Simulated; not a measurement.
**MnAu4: which magnetic order is lowest**

Aim: find out whether MnAu4 carries moments, and which collinear order costs least.

Calculated with an electronic-structure code; PBEsol; plane-wave spin-polarised DFT, collinear, PAW, self-consistent single point; PAW set soft_1.

In doubt: couplings from runs with rigid moments are approximate, which bears on exchange couplings and what follows from them.

### 1. Starting point

Symmetry: I4/m, No. 87, tetragonal system. Conventional cell: a = 6.531 Å, b = 6.531 Å, c = 4.002 Å, α = 90.00°, β = 90.00°, γ = 90.00°. Mn has 12 Au at 2.86 to 2.93 Å nearest. Au has 9 Au at 2.85 to 2.98 Å and 3 Mn at 2.86 to 2.93 Å nearest. Farther neighbours are not listed.

### 2. Run 1 (ferro +)

The density is converged from the given moments; the state reached depends on that start.

All moments start parallel, the simplest order.

The input, input.yaml:

```yaml
crystal:
  lattice:
    - [-3.2652766479, 3.2652766479, 2.0010586799]
    - [3.2652766479, -3.2652766479, 2.0010586799]
    - [3.2652766479, 3.2652766479, -2.0010586799]
  atoms:
    - { symbol: Mn, position: [0.0, 0.0, 0.0], spin: 3.5 }
    - { symbol: Au, position: [0.60154496, 0.79538826, 0.39693323] }
    - { symbol: Au, position: [0.79538826, 0.39845504, 0.1938433] }
    - { symbol: Au, position: [0.20461174, 0.60154496, 0.8061567] }
    - { symbol: Au, position: [0.39845504, 0.20461174, 0.60306677] }
magnetization:
  spin_polarized: true
kpoints:
  mp_grid: { grid: [12, 12, 12] }
hamiltonian:
  xc: pbesol
  pseudopotentials: { kind: paw, paw: { folder: soft_1 }, xc_functional: pbe }
scf:
  occupations: { method: fermi_dirac, width: 0.1 }
  lower_state_search: "off"
checkpoint:
  write: ground.run
  compress: false
  write_wavefunctions: false
  write_every: 100000
```

Run with:

```bash
> dft run input.yaml --threads 4 --pin off --max-ram 8192MiB --backend cpu --events-out ev --progress --plain --runs-dir out
```

Numbers of over 12 decimals in the logs are rounded to 6 here.

The program printed:

```text
Engine: dft, aarch64-unknown-linux-gnu
Pseudopotentials: kind: paw
Pseudopotential: Mn, paw, valence charge 15, recommended cutoff 420 eV (normal), soft_1/Mn.paw
Pseudopotential: Au, paw, valence charge 19, recommended cutoff 420 eV (normal), soft_1/Au.paw
Functional definition: PBEsol
  exchange = pbesol_x
  correlation = pbesol_c
Crystal: 5 atoms, lattice volume = 85.341 Å³
Basis set: ecut = 420 eV, 1671 PW (Γ)
Bands: 57, of which v1, the nominal top of the filled ones, is band 46 counted from 1 (45 counted from 0)
Symmetry: 8 space group operations
Space group: I4/m (ITA 87), of the structure as read, at distance tolerance 4.4e-5 Å
Magnetic group: BNS 87.75 (UNI 735), of the structure as read, at distance tolerance 4.4e-5 Å
k-points: 242 of 1728
Non-local potential: Mn, projectors of the file, l = 0: 3, l = 1: 2, l = 2: 3, l = 3: 1
Non-local potential: Au, projectors of the file, l = 0: 3, l = 1: 2, l = 2: 2, l = 3: 1
PAW form: soft (Blöchl's): semilocal exchange-correlation on the pseudo side does not see the compensation charge
PAW frozen core: Mn, regenerated for the run's functional, and the local potential with it (the file was generated under x = pbe(κ = 0.804, μ = 0.219515), c = pbe(β = 0.066725))
PAW frozen core: Au, regenerated for the run's functional, and the local potential with it (the file was generated under x = pbe(κ = 0.804, μ = 0.219515), c = pbe(β = 0.066725))
PAW one-centre angular grid: Mn, 590 points (default); XC on 64 Gauss nodes
PAW one-centre angular grid: Au, 590 points (default); XC on 64 Gauss nodes
Initial density: superposition of atomic densities (chi_scale 0.1, normalization cell, long waves kept (reshape's long-wave potential 0.01 eV rms))
Starting moments: Σ|m| = 3.5 μB on 1 of 5 sites
Initial wavefunctions: pseudopotential atomic-orbital guess
Functional: x = pbesol(κ = 0.804, μ = 0.123457), c = pbesol(β = 0.046)
SCF iter   1: F=—  HF=-55931.521508 eV  |F-HF|=—  |Δ(HF+E_count)|=         —  Δρ=3.59e-1 (↑1.44e-1 ↓3.59e-1)  dr2=2.93e2  dr2_m=1.19e1  M=0.161 μB ∫|m|=0.301 μB  β_m=0.30  ethr=3.10e-3  ⟨swp⟩=5.3  Hψ=85556  notcnv=0  defer=291
preconditioner: auto → Kerker (q_TF=auto, 2.758 Å⁻¹)  [metal: Δε(μ)=0.002 eV  Ē_g=9.015 eV  σ=0.100 eV  W_gap=0.00  n_scr=36 (ndim 8)  ℏωp=28.7 eV  f_vac=0.000  D(μ)=6.29/eV (n_scr^D=62)]
spin=Collinear: Kerker preconditioning applied to the charge; magnetization (m = ρ↑ − ρ↓) channel mixes plain (no charge-response kernel on spin).
SCF iter   2: F=—  HF=-55909.569547 eV  |F-HF|=—  |Δ(HF+E_count)|=    2.20e1  Δρ=1.17e-1 (↑1.17e-1 ↓8.77e-2)  dr2=2.42e1  dr2_m=2.26e-1  M=3.465 μB ∫|m|=3.601 μB  β_m=0.30  ethr=3.10e-3  ⟨swp⟩=4.0  Hψ=65529  notcnv=0  defer=1283
SCF iter   3: F=—  HF=-55905.146791 eV  |F-HF|=—  |Δ(HF+E_count)|=    4.42e0  Δρ=4.16e-2 (↑2.42e-2 ↓4.16e-2)  dr2=3.42e0  dr2_m=2.55e-1  M=3.767 μB ∫|m|=3.990 μB  β_m=0.30  ethr=3.10e-3  ⟨swp⟩=3.0  Hψ=59218  notcnv=0  defer=1192
SCF iter   4: F=—  HF=-55904.463386 eV  |F-HF|=—  |Δ(HF+E_count)|=   6.83e-1  Δρ=4.04e-2 (↑4.04e-2 ↓9.74e-3)  dr2=2.58e0  dr2_m=3.32e-1  M=3.724 μB ∫|m|=3.979 μB  β_m=0.30  ethr=3.10e-3  ⟨swp⟩=2.2  Hψ=56456  notcnv=0  defer=1217
SCF iter   5: F=—  HF=-55904.820523 eV  |F-HF|=—  |Δ(HF+E_count)|=   3.57e-1  Δρ=5.14e-2 (↑2.54e-2 ↓5.14e-2)  dr2=5.03e0  dr2_m=1.69e-1  M=3.957 μB ∫|m|=4.181 μB  β_m=0.30  ethr=2.84e-3  ⟨swp⟩=3.0  Hψ=52131  notcnv=0  defer=1216
SCF iter   6: F=—  HF=-55904.360509 eV  |F-HF|=—  |Δ(HF+E_count)|=   4.60e-1  Δρ=3.19e-2 (↑1.02e-2 ↓3.19e-2)  dr2=7.16e-1  dr2_m=3.19e-1  M=4.075 μB ∫|m|=4.336 μB  β_m=0.30  ethr=2.84e-3  ⟨swp⟩=2.1  Hψ=37581  notcnv=0  defer=1188
SCF iter   7: F=—  HF=-55904.303258 eV  |F-HF|=—  |Δ(HF+E_count)|=   5.73e-2  Δρ=1.72e-2 (↑1.72e-2 ↓1.46e-2)  dr2=1.14e-2  dr2_m=1.96e-1  M=4.049 μB ∫|m|=4.338 μB  β_m=0.30  ethr=7.87e-4  ⟨swp⟩=2.0  Hψ=33171  notcnv=0  defer=1203
Mixer restart at iter 7: flushing history
spin-set hold released at iteration 7 (the charge has settled, or the pull on large starting moments outlasts its swing): the magnetisation degrees of freedom join the quasi-Newton model from the next iteration; the mixer history was flushed
SCF iter   8: F=—  HF=-55904.320293 eV  |F-HF|=—  |Δ(HF+E_count)|=   1.70e-2  Δρ=1.25e-2 (↑1.21e-2 ↓1.25e-2)  dr2=3.60e-3  dr2_m=1.17e-1  M=4.076 μB ∫|m|=4.376 μB  β_m=0.65  ethr=1.25e-5  ⟨swp⟩=2.0  Hψ=38813  notcnv=0  defer=1196
SCF iter   9: F=—  HF=-55904.359545 eV  |F-HF|=—  |Δ(HF+E_count)|=   3.93e-2  Δρ=7.11e-3 (↑7.11e-3 ↓3.42e-3)  dr2=8.12e-2  dr2_m=2.88e-3  M=4.110 μB ∫|m|=4.443 μB  β_m=0.51  ethr=3.96e-6  ⟨swp⟩=2.5  Hψ=51235  notcnv=0  defer=1196
SCF iter  10: F=—  HF=-55904.347223 eV  |F-HF|=—  |Δ(HF+E_count)|=   1.23e-2  Δρ=4.15e-4 (↑2.94e-4 ↓4.15e-4)  dr2=3.99e-4  dr2_m=1.76e-5  M=4.141 μB ∫|m|=4.475 μB  β_m=0.73  ethr=3.96e-6  ⟨swp⟩=2.0  Hψ=53565  notcnv=0  defer=1203
SCF iter  11: F=—  HF=-55904.347170 eV  |F-HF|=—  |Δ(HF+E_count)|=   5.38e-5  Δρ=1.25e-4 (↑1.10e-4 ↓1.25e-4)  dr2=6.26e-5  dr2_m=5.50e-7  M=4.140 μB ∫|m|=4.473 μB  β_m=0.86  ethr=4.39e-7  ⟨swp⟩=2.3  Hψ=46123  notcnv=0  defer=1203
SCF iter  12: F=—  HF=-55904.347152 eV  |F-HF|=—  |Δ(HF+E_count)|=   1.74e-5  Δρ=5.13e-5 (↑4.09e-5 ↓5.13e-5)  dr2=1.62e-5  dr2_m=4.20e-8  M=4.140 μB ∫|m|=4.473 μB  β_m=0.90  ethr=6.88e-8  ⟨swp⟩=1.2  Hψ=27489  notcnv=0  defer=1203
SCF iter  13: F=—  HF=-55904.347150 eV  |F-HF|=—  |Δ(HF+E_count)|=   2.12e-6  Δρ=3.43e-5 (↑3.43e-5 ↓2.06e-5)  dr2=3.83e-6  dr2_m=6.54e-8  M=4.140 μB ∫|m|=4.473 μB  β_m=0.90  ethr=1.78e-8  ⟨swp⟩=1.6  Hψ=36558  notcnv=0  defer=1203
SCF iter  14: F=—  HF=-55904.347150 eV  |F-HF|=—  |Δ(HF+E_count)|=   4.98e-7  Δρ=8.60e-6 (↑8.35e-6 ↓8.60e-6)  dr2=2.63e-7  dr2_m=1.47e-9  M=4.140 μB ∫|m|=4.473 μB  β_m=0.95  ethr=4.21e-9  ⟨swp⟩=1.9  Hψ=28561  notcnv=0  defer=1203
SCF iter  15: F=-55904.347150 eV  HF=-55904.347150 eV  |F-HF|=2.40e-8  |Δ(HF+E_count)|=   1.43e-8  Δρ=2.55e-6 (↑2.55e-6 ↓2.52e-6)  dr2=2.34e-8  dr2_m=9.51e-11  M=4.140 μB ∫|m|=4.473 μB  ethr=1.10e-10  ⟨swp⟩=2.0  Hψ=49663  notcnv=0
SCF 1 converged in 15 iterations: F = -55904.347150 eV  dr2 = 2.34e-8
  greatest PAW one-centre occupation: 1.000 electrons in one spin orbital (limit 2), on the Au atom at site 4 (counted from 0), in its partial waves of l = 0
SCF converged after 15 iterations
Magnetization: 4.1396 μB (47.5698 up, 43.4302 down)
Absolute magnetization: 4.4781 μB (∫|ρ↑−ρ↓|, with the PAW one-centre terms)
Spin contamination: 0.2785 ħ² per cell (⟨S²⟩ above its minimum at these occupations)
Per-site moments (μB) at R_I (Å): [(3.998399, 1.178713), (0.026516, 1.175107), (0.026516, 1.175107), (0.026516, 1.175107), (0.026516, 1.175107)]
Free energy (F): -55904.347150 eV
Harris-Foulkes:  -55904.347150 eV  (|F-HF|=2.40e-8)
Internal energy: -55904.292647 eV  (E = F + TS)
E sigma→0 (E₀):  -55904.319898 eV
Entropy (-TS):   -0.054503 eV (-10.901 meV/atom)
Fermi energy:    18.773494 eV
--- Per-component energies (eV) ---
  E_band       = -1160.826777
  E_kinetic    = 2620.961794
  E_local      = -9161.688985  (includes V_loc(G=0)·N_el)
  E_nonlocal   = 869.251186
  E_hartree    = 3817.368604
  E_xc         = -962.048849
  E_vxc        = -1179.687607  (∫ρ·V_xc dr)
  E_paw        = -39661.020332  (= ΣΔE_a)
  E_vpaw       = -1944.402842  (= ΣTr[D̂ρ^β])
  E_aug_tail   = 0.006625  (compensation charges beyond the density's cutoff)
  E_ewald      = -13428.530447
  E_core_change = 1.407759  (= ΣΔE_core)
  E_smearing   = -0.054503  (= −TS)
  E_closure    = 0.000000  (closes the sum)
  Σ components = -55904.347150   (vs F -55904.347150, Δ=0.00e0)
```

The job ended after 48 s (4 threads of Arm Neoverse V1, shared host; peak memory 1.5 GiB; 3 min of CPU time).

In the SCF lines HF is the Harris–Foulkes energy and dr2 the Hartree energy of the density residual, in eV; the loop may stop once dr2 is under the threshold and the program's other checks hold. Hψ counts applications of the Hamiltonian.

Site moment by atom:

```csv
atom,site moment (μB)
Mn1,4.00
Au2,0.03
Au3,0.03
Au4,0.03
Au5,0.03
```

The run ends ferromagnetic, with moments up to 4.00 μB.

### 3. Order 2, typed as antiferro q=(0,1/2,0) +−

Wavevectors q are in fractions of the reciprocal vectors of the first cell as typed.

Opposed moments come next; the k mesh has the same density, so that energies compare.

This order needs a doubled cell of 10 atoms.

input.yaml, the sections that differ from step 2:

```yaml
crystal:
  lattice:
    - [-3.2652766479, 3.2652766479, 2.0010586799]
    - [6.5305532958, -6.5305532958, 4.0021173598]
    - [3.2652766479, 3.2652766479, -2.0010586799]
  atoms:
    - { symbol: Mn, position: [0.0, 0.0, 0.0], spin: 3.5 }
    - { symbol: Mn, position: [0.0, 0.5, 0.0], spin: -3.5 }
    - { symbol: Au, position: [0.60154496, 0.39769413, 0.39693323] }
    - { symbol: Au, position: [0.60154496, 0.89769413, 0.39693323] }
    - { symbol: Au, position: [0.79538826, 0.19922752, 0.1938433] }
    - { symbol: Au, position: [0.79538826, 0.69922752, 0.1938433] }
    - { symbol: Au, position: [0.20461174, 0.30077248, 0.8061567] }
    - { symbol: Au, position: [0.20461174, 0.80077248, 0.8061567] }
    - { symbol: Au, position: [0.39845504, 0.10230587, 0.60306677] }
    - { symbol: Au, position: [0.39845504, 0.60230587, 0.60306677] }
kpoints:
  mp_grid: { grid: [12, 6, 12] }
# magnetization, hamiltonian, scf, checkpoint: as in step 2
```

The program printed:

```text
[...]
Crystal: 10 atoms, lattice volume = 170.683 Å³
Basis set: ecut = 420 eV, 3335 PW (Γ)
Bands: 114, of which v1, the nominal top of the filled ones, is band 91 counted from 1 (90 counted from 0)
Symmetry: 2 space group operations
[...]
k-points: 436 of 864
[...]
Starting moments: Σ|m| = 7 μB on 2 of 10 sites
Starting magnetic order: antiferromagnet; a translation exchanges its spin sublattices: spin-degenerate at every k-point
[...]
SCF iter   1: F=—  HF=-111863.047917 eV  |F-HF|=—  |Δ(HF+E_count)|=         —  Δρ=2.73e-1 (↑2.73e-1 ↓2.73e-1)  dr2=5.86e2  dr2_m=2.38e1  M=0.000 μB ∫|m|=0.538 μB  β_m=0.30  ethr=3.10e-3  ⟨swp⟩=4.4  Hψ=151130  notcnv=0  defer=1717
[...]
SCF iter  14: F=-111808.540568 eV  HF=-111808.540568 eV  |F-HF|=3.93e-9  |Δ(HF+E_count)|=   1.41e-8  Δρ=1.15e-6 (↑1.15e-6 ↓1.15e-6)  dr2=6.78e-9  dr2_m=9.39e-10  M=0.000 μB ∫|m|=8.853 μB  ethr=5.49e-11  ⟨swp⟩=2.0  Hψ=132255  notcnv=0
SCF 1 converged in 14 iterations: F = -111808.540568 eV  dr2 = 6.78e-9
[...]
SCF converged after 14 iterations
Magnetization: 0.0000 μB (91.0000 up, 91.0000 down)
Absolute magnetization: 8.8739 μB (∫|ρ↑−ρ↓|, with the PAW one-centre terms)
[...]
Per-site moments (μB) at R_I (Å): [(4.043081, 1.178713), (-4.043081, 1.178713), (-0.013598, 1.175107), (0.013598, 1.175107), (0.00649812, 1.175107), (-0.00649812, 1.175107), (-0.00649812, 1.175107), (0.00649812, 1.175107), (0.013598, 1.175107), (-0.013598, 1.175107)]
Free energy (F): -111808.540568 eV
[...]
Internal energy: -111808.418243 eV  (E = F + TS)
E sigma→0 (E₀):  -111808.479405 eV
Entropy (-TS):   -0.122325 eV (-12.232 meV/atom)
Fermi energy:    18.794338 eV
[...]
```

Elapsed: 3.3 min, on 4 threads; peak memory 6.6 GiB; 13 min of CPU time.

Site moment by atom:

```csv
atom,site moment (μB)
Mn1,4.04
Mn2,-4.04
Au3,-0.01
Au4,0.01
Au5,0.01
Au6,-0.01
Au7,-0.01
Au8,0.01
Au9,0.01
Au10,-0.01
```

The run ends antiferromagnetic, with moments up to 4.04 μB, 15.4 meV an atom above the first run in free energy.

### 4. Run 3 (antiferro q=(1/2,1/2,1/2) +−)

A self-consistent run from these starting moments shows which magnetic state they lead to.

The cell is doubled to 10 atoms to hold this order.

This run holds the same structure in another cell (a 5.033 → 10.065 Å, b 10.065 → 4.002 Å, c 5.033 → 6.531 Å, α 99.1 → 90.0°, β 99.1 → 49.5°, γ 133.1 → 66.6°).

input.yaml, the sections that differ from step 3:

```yaml
crystal:
  lattice:
    - [-6.5305532958, 6.5305532958, 4.0021173598]
    - [0.0, 0.0, 4.0021173598]
    - [0.0, 6.5305532958, 0.0]
  atoms:
    - { symbol: Mn, position: [0.0, 0.0, 0.0], spin: 3.5 }
    - { symbol: Mn, position: [0.5, 0.0, 0.0], spin: -3.5 }
    - { symbol: Au, position: [0.704611735, 0.79538826, 0.39693323] }
    - { symbol: Au, position: [0.204611735, 0.79538826, 0.39693323] }
    - { symbol: Au, position: [0.10154496, 0.39845504, 0.1938433] }
    - { symbol: Au, position: [0.60154496, 0.39845504, 0.1938433] }
    - { symbol: Au, position: [0.39845504, 0.60154496, 0.8061567] }
    - { symbol: Au, position: [0.89845504, 0.60154496, 0.8061567] }
    - { symbol: Au, position: [0.795388265, 0.20461174, 0.60306677] }
    - { symbol: Au, position: [0.295388265, 0.20461174, 0.60306677] }
kpoints:
  mp_grid: { grid: [6, 12, 12] }
# magnetization, hamiltonian, scf, checkpoint: as in step 3
```

The program printed:

```text
[...]
Crystal: 10 atoms, lattice volume = 170.683 Å³
Basis set: ecut = 420 eV, 3329 PW (Γ)
Bands: 114, of which v1, the nominal top of the filled ones, is band 91 counted from 1 (90 counted from 0)
Symmetry: 8 space group operations
[...]
k-points: 134 of 864
[...]
Starting moments: Σ|m| = 7 μB on 2 of 10 sites
[...]
Per-site moments (μB) at R_I (Å): [(4.056013, 1.178713), (-4.056013, 1.178713), (0.018300, 1.175107), (-0.018300, 1.175107), (0.018300, 1.175107), (-0.018300, 1.175107), (-0.018300, 1.175107), (0.018300, 1.175107), (-0.018300, 1.175107), (0.018300, 1.175107)]
Free energy (F): -111808.515719 eV
[...]
Internal energy: -111808.394837 eV  (E = F + TS)
E sigma→0 (E₀):  -111808.455278 eV
Entropy (-TS):   -0.120883 eV (-12.088 meV/atom)
Fermi energy:    18.838971 eV
[...]
[key lines of the parts left out:]
SCF converged after 14 iterations
Magnetization: 0.0000 μB (91.0000 up, 91.0000 down)
```

The job ended after 67 s (4 threads; peak memory 2.7 GiB).

Site moment by atom:

```csv
atom,site moment (μB)
Mn1,4.06
Mn2,-4.06
Au3,0.02
Au4,-0.02
Au5,0.02
Au6,-0.02
Au7,-0.02
Au8,0.02
Au9,-0.02
Au10,0.02
```

The run ends antiferromagnetic, with moments up to 4.06 μB, 17.9 meV an atom above the first run in free energy.

### 5. Start 4: antiferro q=(0,0,1/2) +−

The cell is doubled to 10 atoms to hold this order.

This run holds the same structure in another cell (a 10.065 → 5.033 Å, b 4.002 → 5.033 Å, c 6.531 → 10.065 Å, α 90.0 → 99.1°, β 49.5 → 99.1°, γ 66.6 → 133.1°).

input.yaml, the sections that differ from step 4:

```yaml
crystal:
  lattice:
    - [-3.2652766479, 3.2652766479, 2.0010586799]
    - [3.2652766479, -3.2652766479, 2.0010586799]
    - [6.5305532958, 6.5305532958, -4.0021173598]
  atoms:
    - { symbol: Mn, position: [0.0, 0.0, 0.0], spin: 3.5 }
    - { symbol: Mn, position: [0.0, 0.0, 0.5], spin: -3.5 }
    - { symbol: Au, position: [0.60154496, 0.79538826, 0.198466615] }
    - { symbol: Au, position: [0.60154496, 0.79538826, 0.698466615] }
    - { symbol: Au, position: [0.79538826, 0.39845504, 0.09692165] }
    - { symbol: Au, position: [0.79538826, 0.39845504, 0.59692165] }
    - { symbol: Au, position: [0.20461174, 0.60154496, 0.40307835] }
    - { symbol: Au, position: [0.20461174, 0.60154496, 0.90307835] }
    - { symbol: Au, position: [0.39845504, 0.20461174, 0.301533385] }
    - { symbol: Au, position: [0.39845504, 0.20461174, 0.801533385] }
kpoints:
  mp_grid: { grid: [12, 12, 6] }
# magnetization, hamiltonian, scf, checkpoint: as in step 4
```

The program printed:

```text
[...]
Crystal: 10 atoms, lattice volume = 170.683 Å³
Basis set: ecut = 420 eV, 3339 PW (Γ)
Bands: 114, of which v1, the nominal top of the filled ones, is band 91 counted from 1 (90 counted from 0)
Symmetry: 4 space group operations
[...]
k-points: 242 of 864
[...]
Starting moments: Σ|m| = 7 μB on 2 of 10 sites
[...]
Per-site moments (μB) at R_I (Å): [(4.036197, 1.178713), (-4.036197, 1.178713), (0.016418, 1.175107), (-0.016418, 1.175107), (0.043912, 1.175107), (-0.043912, 1.175107), (-0.043912, 1.175107), (0.043912, 1.175107), (-0.016418, 1.175107), (0.016418, 1.175107)]
Free energy (F): -111808.542623 eV
[...]
Internal energy: -111808.413725 eV  (E = F + TS)
E sigma→0 (E₀):  -111808.478174 eV
Entropy (-TS):   -0.128898 eV (-12.890 meV/atom)
Fermi energy:    18.830110 eV
[...]
[key lines of the parts left out:]
SCF converged after 14 iterations
Magnetization: 0.0000 μB (91.0000 up, 91.0000 down)
```

Wall time 98 s (4 threads); peak memory 4.4 GiB; 6.5 min of CPU time.

The run ends antiferromagnetic, with moments up to 4.04 μB, 15.2 meV an atom above the first run in free energy.

### 6. Energies of the orders

Lowest of the starts tried; no proof of the ground state. Ranking, by row:

```csv
typed order,final state,order kept,energy over the lowest (meV an atom),energy (meV a magnetic atom),largest moment (μB),net moment (μB a cell),atoms
ferro +,ferromagnetic,yes,0,0,3.998,4.14,5
"antiferro q=(0,0,1/2) +-",antiferromagnetic,yes,15.17,75.84,4.036,0,10
"antiferro q=(0,1/2,0) +-",antiferromagnetic,yes,15.37,76.87,4.043,0,10
"antiferro q=(1/2,1/2,1/2) +-",antiferromagnetic,yes,17.86,89.29,4.056,0,10
```

### 7. Check by the couplings

Couplings from a run on the lowest state (rigid moments), the nearest shells, then any above a tenth of the largest J:

```csv
pair,distance (Å),mean J (meV),range within the shell (meV)
Mn–Mn,4.00,5.18,0
Mn–Mn,5.03,3.47,0
Mn–Mn,6.53,-0.0145,0
Mn–Mn,7.57,1.41,0
Mn–Mn,7.66,1.01,0
Mn–Mn,8.00,0.453,0
Mn–Mn,9.24,-0.412,0
Mn–Mn,10.07,0.0928,0
Mn–Mn,10.33,0.938,0
Mn–Mn,10.52,0.575,0.62
```

With E = −Σ J e·e over ordered pairs, summed pair by pair out to 11.02 Å, the orders cost (meV a magnetic atom):

```csv
typed order,self-consistent,from the couplings
ferro +,0.0,0.0
"antiferro q=(0,0,1/2) +-",75.8,80.2
"antiferro q=(0,1/2,0) +-",76.9,82.1
"antiferro q=(1/2,1/2,1/2) +-",89.3,98.2
```

### 8. Summary of results

- lowest state found: ferromagnetic (typed ferro +)
- largest site moment in that state: 4.00 μB
- net moment a cell in that state: 4.14 μB
- next state: antiferromagnetic, 75.8 meV a magnetic atom higher

**Reading.** Of the runs that finished, the ferromagnetic state from the start «ferro +» lies lowest, with moments up to 4.00 μB, 76 meV a magnetic atom below the next, an antiferromagnetic state. The moments on Mn change by no more than 2 % between the orders, so they keep their size. The couplings rank the orders as the self-consistent runs do; the largest miss is 8.89 meV, on an order at 89.3 meV.

What this leaves open: Only free energies at a smearing of 0.1 eV are compared; with states at the Fermi level the differences shift at zero width. Only 4 distinct end states were reached, which is no proof of the ground state: further patterns and wavevectors are not in the ranking. The cell is a computed entry of a database, at its computed volume; whether it is the phase that this substance takes at low temperature was not checked, so the results belong to this structure alone. The program's own search for lower states was off in the run that this rests on.

[Logs and program files are shortened in this print: banners, set-up blocks, solver, clock and traceback lines can be left out without a mark of their own.]

[Logs are printed without paths, hosts, clocks, repeated set-up lines and the standing remarks that a program may print on its own settings, such as how far it seeks lower states.]

[Hosts, paths, dates, database ids (printed as entryN), source tags and the programs' standing remarks are cut or masked in the printed files.]

[Where a cell is said to come from a database of computed structures, the database is the Materials Project.]
